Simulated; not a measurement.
# ZnS (F-43m): the host for defect calculations, part 2 of 2

Aim: the runs on the perfect crystal ZnS (F-43m) that a defect calculation needs first.

Plane-wave PAW DFT, r2SCAN; relaxation of the host's cell and atoms; PAW set soft_1 (the session's first sound run).

So far. Step 3 (Dielectric tensors of the host): The electronic dielectric tensor is isotropic, 6.09. The static dielectric tensor is isotropic, 9.21.

### Step 5. Defect free supercell at the zone centre

Level of this step: plane-wave PAW DFT, r2SCAN; single point of the defect-free host, a test of the k-point sampling; PAW set soft_1.

The supercell is run at the zone centre, to see how far that sampling misses the dense mesh.

System of this step: ZnS (F-43m). The cell holds 54 atoms: 27 Zn and 27 S. Its edges and angles: a = 11.435 Å, b = 11.435 Å, c = 11.435 Å, α = 60.0°, β = 60.0°, γ = 60.0°.

The input, pristine.sampling_gamma/input.yaml:

```yaml
crystal:
  lattice:
    - [0.0, 8.0854837747, 8.0854837747]
    - [8.0854837747, 0.0, 8.0854837747]
    - [8.0854837747, 8.0854837747, 0.0]
  atoms:
    - { symbol: Zn, position: [0.0, 0.0, 0.0] }
    - { symbol: S, position: [0.25, 0.25, 0.25] }
    - { symbol: Zn, position: [0.0, 0.0, 0.3333333333] }
    - { symbol: S, position: [0.25, 0.25, 0.5833333333] }
    - { symbol: Zn, position: [0.0, 0.0, 0.6666666667] }
    - { symbol: S, position: [0.25, 0.25, 0.9166666667] }
    - { symbol: Zn, position: [0.0, 0.3333333333, 0.0] }
    - { symbol: S, position: [0.25, 0.5833333333, 0.25] }
    - { symbol: Zn, position: [0.0, 0.3333333333, 0.3333333333] }
    - { symbol: S, position: [0.25, 0.5833333333, 0.5833333333] }
    - { symbol: Zn, position: [0.0, 0.3333333333, 0.6666666667] }
    - { symbol: S, position: [0.25, 0.5833333333, 0.9166666667] }
    - { symbol: Zn, position: [0.0, 0.6666666667, 0.0] }
    - { symbol: S, position: [0.25, 0.9166666667, 0.25] }
    - { symbol: Zn, position: [0.0, 0.6666666667, 0.3333333333] }
    - { symbol: S, position: [0.25, 0.9166666667, 0.5833333333] }
    - { symbol: Zn, position: [0.0, 0.6666666667, 0.6666666667] }
    - { symbol: S, position: [0.25, 0.9166666667, 0.9166666667] }
    - { symbol: Zn, position: [0.3333333333, 0.0, 0.0] }
    - { symbol: S, position: [0.5833333333, 0.25, 0.25] }
    - { symbol: Zn, position: [0.3333333333, 0.0, 0.3333333333] }
    - { symbol: S, position: [0.5833333333, 0.25, 0.5833333333] }
    - { symbol: Zn, position: [0.3333333333, 0.0, 0.6666666667] }
    - { symbol: S, position: [0.5833333333, 0.25, 0.9166666667] }
    - { symbol: Zn, position: [0.3333333333, 0.3333333333, 0.0] }
    - { symbol: S, position: [0.5833333333, 0.5833333333, 0.25] }
    - { symbol: Zn, position: [0.3333333333, 0.3333333333, 0.3333333333] }
    - { symbol: S, position: [0.5833333333, 0.5833333333, 0.5833333333] }
    - { symbol: Zn, position: [0.3333333333, 0.3333333333, 0.6666666667] }
    - { symbol: S, position: [0.5833333333, 0.5833333333, 0.9166666667] }
    - { symbol: Zn, position: [0.3333333333, 0.6666666667, 0.0] }
    - { symbol: S, position: [0.5833333333, 0.9166666667, 0.25] }
    - { symbol: Zn, position: [0.3333333333, 0.6666666667, 0.3333333333] }
    - { symbol: S, position: [0.5833333333, 0.9166666667, 0.5833333333] }
    - { symbol: Zn, position: [0.3333333333, 0.6666666667, 0.6666666667] }
    - { symbol: S, position: [0.5833333333, 0.9166666667, 0.9166666667] }
    - { symbol: Zn, position: [0.6666666667, 0.0, 0.0] }
    - { symbol: S, position: [0.9166666667, 0.25, 0.25] }
    - { symbol: Zn, position: [0.6666666667, 0.0, 0.3333333333] }
    - { symbol: S, position: [0.9166666667, 0.25, 0.5833333333] }
    - { symbol: Zn, position: [0.6666666667, 0.0, 0.6666666667] }
    - { symbol: S, position: [0.9166666667, 0.25, 0.9166666667] }
    - { symbol: Zn, position: [0.6666666667, 0.3333333333, 0.0] }
    - { symbol: S, position: [0.9166666667, 0.5833333333, 0.25] }
    - { symbol: Zn, position: [0.6666666667, 0.3333333333, 0.3333333333] }
    - { symbol: S, position: [0.9166666667, 0.5833333333, 0.5833333333] }
    - { symbol: Zn, position: [0.6666666667, 0.3333333333, 0.6666666667] }
    - { symbol: S, position: [0.9166666667, 0.5833333333, 0.9166666667] }
    - { symbol: Zn, position: [0.6666666667, 0.6666666667, 0.0] }
    - { symbol: S, position: [0.9166666667, 0.9166666667, 0.25] }
    - { symbol: Zn, position: [0.6666666667, 0.6666666667, 0.3333333333] }
    - { symbol: S, position: [0.9166666667, 0.9166666667, 0.5833333333] }
    - { symbol: Zn, position: [0.6666666667, 0.6666666667, 0.6666666667] }
    - { symbol: S, position: [0.9166666667, 0.9166666667, 0.9166666667] }
basis:
  ecutwfc: 500
  xc_grid: 2
hamiltonian:
  xc: r2scan
  pseudopotentials: { kind: paw, paw: { folder: soft_1 } }
kpoints:
  mp_grid: { grid: [1, 1, 1] }
scf:
  occupations: { method: fermi_dirac, width: 0.01 }
  max_iter: 100
  lower_state_search: "off"
checkpoint:
  write: "../pristine.sampling_gamma.run"
  compress: false
  write_wavefunctions: false
  write_every: 100000
```

Command:

```
$ dft run input.yaml --threads 32 --pin off --max-ram 84787MiB --backend cuda --events-out ev --progress --plain --runs-dir out --max-vram 78GiB
```

Numbers of over 12 decimals in the logs are rounded to 6 here.

The log of the run:

```text
[...]
GPU FFT provider: cuFFT
GPU libraries: cuBLAS 13.8.1, cuFFT 12.4.0, cuSOLVER 12.3.2
[...]
Crystal: 54 atoms, lattice volume = 1057.178 Å³
Basis set: ecut = 500 eV, 26813 PW (Γ), exchange–correlation on 180×180×180 points (8 copies of the dense FFT grid, shifted against one another)
Bands: 297, of which v1, the nominal top of the filled ones, is band 243 counted from 1 (242 counted from 0)
Symmetry: 648 space group operations
[...]
k-points: 1
[...]
GPU buffer pool allocated for 729000 grid points (all kernels)
[...]
SCF iter   1: F=-114292.202503 eV  HF=-114299.327219 eV  |Δ(HF+E_count)|=         —  Δρ=5.45e-2  dr2=1.76e1  dr2_τ=4.86e-1  Hψ=1357
[...]
SCF iter   3: F=-114297.169093 eV  HF=-114297.703985 eV  |Δ(HF+E_count)|=   2.01e-1  Δρ=1.35e-2  dr2=1.29e0  dr2_τ=1.42e-2  Hψ=481
automatic band count: iteration 3 solves 281 bands in place of 297: the levels show a gap, and the empty bands left out lie too high to hold charge; the band table lists the bands solved (type scf.n_extra_bands for more)
SCF iter   4: F=-114297.628786 eV  HF=-114297.614221 eV  |Δ(HF+E_count)|=   8.98e-2  Δρ=3.78e-3  dr2=9.48e-2  dr2_τ=1.24e-3  Hψ=553
[...]
SCF iter   9: F=-114297.642042 eV  HF=-114297.642042 eV  |Δ(HF+E_count)|=   2.75e-7  Δρ=1.79e-6  dr2=3.40e-8  dr2_τ=2.26e-9  Hψ=993
SCF 1 converged in 9 iterations: F = -114297.642042 eV  dr2 = 3.40e-8
[...]
SCF converged after 9 iterations
Free energy (F): -114297.642042 eV
[...]
Internal energy: -114297.642042 eV  (E = F + TS)
E sigma→0 (E₀):  -114297.642042 eV
Fermi energy:    7.005240 eV
[...]
```

It took 1.4 s on 1 × NVIDIA GB200 with 32 threads of Arm Neoverse V2, shared host; peak memory 1.2 GiB.

### Step 6. Defect free supercell at the quarter point

The supercell is run at one point off the zone centre, to see how far that sampling misses the dense mesh.

pristine.sampling_quarter/input.yaml, as its differences from pristine.sampling_gamma/input.yaml of step 5:

```diff
@@ -67,3 +67,3 @@
 kpoints:
-  mp_grid: { grid: [1, 1, 1] }
+  mp_grid: { grid: [1, 1, 1], shift: [0.25, 0.25, 0.25] }
 scf:
@@ -73,3 +73,3 @@
 checkpoint:
-  write: "../pristine.sampling_gamma.run"
+  write: "../pristine.sampling_quarter.run"
   compress: false
```

The log of the run:

```text
[...]
GPU FFT provider: cuFFT
GPU libraries: cuBLAS 13.8.1, cuFFT 12.4.0, cuSOLVER 12.3.2
[...]
Crystal: 54 atoms, lattice volume = 1057.178 Å³
Basis set: ecut = 500 eV, 26813 PW (Γ), exchange–correlation on 180×180×180 points (8 copies of the dense FFT grid, shifted against one another)
Bands: 297, of which v1, the nominal top of the filled ones, is band 243 counted from 1 (242 counted from 0)
Symmetry: 162 space group operations
k-points: 1
[...]
GPU buffer pool allocated for 729000 grid points (all kernels)
[...]
SCF iter   1: F=-114295.269823 eV  HF=-114302.058301 eV  |Δ(HF+E_count)|=         —  Δρ=5.38e-2  dr2=1.66e1  dr2_τ=4.26e-1  Hψ=1334
[...]
SCF iter   9: F=-114300.542505 eV  HF=-114300.542505 eV  |Δ(HF+E_count)|=   2.96e-7  Δρ=3.06e-6  dr2=6.81e-8  dr2_τ=3.60e-9  Hψ=977
SCF 1 converged in 9 iterations: F = -114300.542505 eV  dr2 = 6.81e-8
[...]
SCF converged after 9 iterations
Free energy (F): -114300.542505 eV
[...]
Internal energy: -114300.542505 eV  (E = F + TS)
E sigma→0 (E₀):  -114300.542505 eV
Fermi energy:    7.155535 eV
[...]
```

Run time: 1.6 s. Hardware: 1 × NVIDIA GB200 with 32 threads; peak memory 1.4 GiB; 3.5 s of CPU time.

### Step 7. What came out

```json
{
  "primitive cell vectors, lengths": "3.812, 3.812, 3.812 Å",
  "electronic dielectric constant": "6.09",
  "static dielectric constant": "9.21",
  "gap on the k-mesh of the response run (PBEsol)": "2.00 eV",
  "energy an atom at the zone centre alone less that on the dense mesh": "0.103 eV",
  "energy an atom at one point at (¼, ¼, ¼) less that on the dense mesh": "0.049 eV"
}
```

In words: The k-mesh can miss the band edges, so this gap is an upper bound at this level. All at zero temperature.

[Logs are printed without paths, hosts, clocks, repeated set-up lines and the standing remarks that a program may print on its own settings, such as how far it seeks lower states.]

[Hosts, paths, dates, database ids (printed as entryN), source tags and the programs' standing remarks are cut or masked in the printed files.]

[Runs of the host that timed out are not shown.]

[For some hosts the program warned that the k-mesh of the response run may be too coarse for force constants and the static dielectric constant; such warnings are not always shown.]

[The program warned that the k-mesh of a response run behind this text may be too coarse: force constants, and the static dielectric constant and all else formed from them, are not shown converged.]
